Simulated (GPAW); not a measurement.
Two runs on GaN (F-43m).

It takes space group F-43m (No. 216, cubic). Conventional cell: a = 4.507 Å, b = 4.507 Å, c = 4.507 Å, α = 90.00°, β = 90.00°, γ = 90.00°. Ga has 4 N at 1.95 Å nearest. N has 4 Ga at 1.95 Å nearest. Farther neighbours and most contacts between anions are not listed.

```
Ga N
1.0
     0.00000    2.25350    2.25350
     2.25350    0.00000    2.25350
     2.25350    2.25350    0.00000
Ga N
1 1
Direct
  0.00000 0.00000 0.00000
  0.75000 0.75000 0.75000
```

The cell and positions are those that the Materials Project relaxed with its own functionals (PBE, PBE+U or r2SCAN), kept fixed. This is not the form that GaN usually takes at ambient conditions.

The first (GPAW, G0W0 on PBE, PAW, 6×6×6 mesh, 158 bands, screening to 210 eV, Godby-Needs plasmon pole) moved the gap on the mesh from 1.80 eV to 3.28 eV.

Q: What gap does the second give (GPAW, G0W0 on PBE, PAW, 6×6×6 mesh, 158 bands, screening to 210 eV, full frequency, Hilbert transform)?

3.34 eV, that is +0.06 eV from the first. These two treatments agree here; that need not hold for other pole counts or grids.

These stock PAW sets were not made for GW; the filled d or f shell of Ga lies in the frozen core, which bears on start and correction.

In the G0W0 run levels were corrected at 1 k point alone, so a gap called «on the mesh» is the least over those, and an edge elsewhere would be missed.

Wall times in the study that this comes from, which may hold more runs than are used here (GPAW, PBE, GaN, 2 atoms, cutoff 600 eV), all on 4 MPI ranks of Arm Neoverse V1, shared host:

| run | k-mesh | bands | screening cutoff | frequencies | wall time |
| --- | --- | --- | --- | --- | --- |
| SCF | 10×10×10 | – | – | – | 4.8 s |
| states at fixed density | 6×6×6 | 350 | – | – | 6.1 s |
| G0W0 | 6×6×6 | 158 | 210 eV | plasmon pole | 82 s |
| G0W0 | 6×6×6 | 158 | 210 eV | full frequency | 2.5 min |

Each time is that of one step. Some steps read the files of earlier runs, which need not all be listed here.

[Paths, hosts, dates, memory and timing lines, banners, echoed tables and standing remarks are left out of the program output.]

[Logs are printed without paths, hosts, clocks, repeated set-up lines and the standing remarks that a program may print on its own settings, such as how far it seeks lower states.]

[Runs of the session that timed out or met a known fault of the program may be left out.]

[Hosts, paths, dates, database ids (printed as entryN), source tags and the programs' standing remarks are cut or masked in the printed files.]
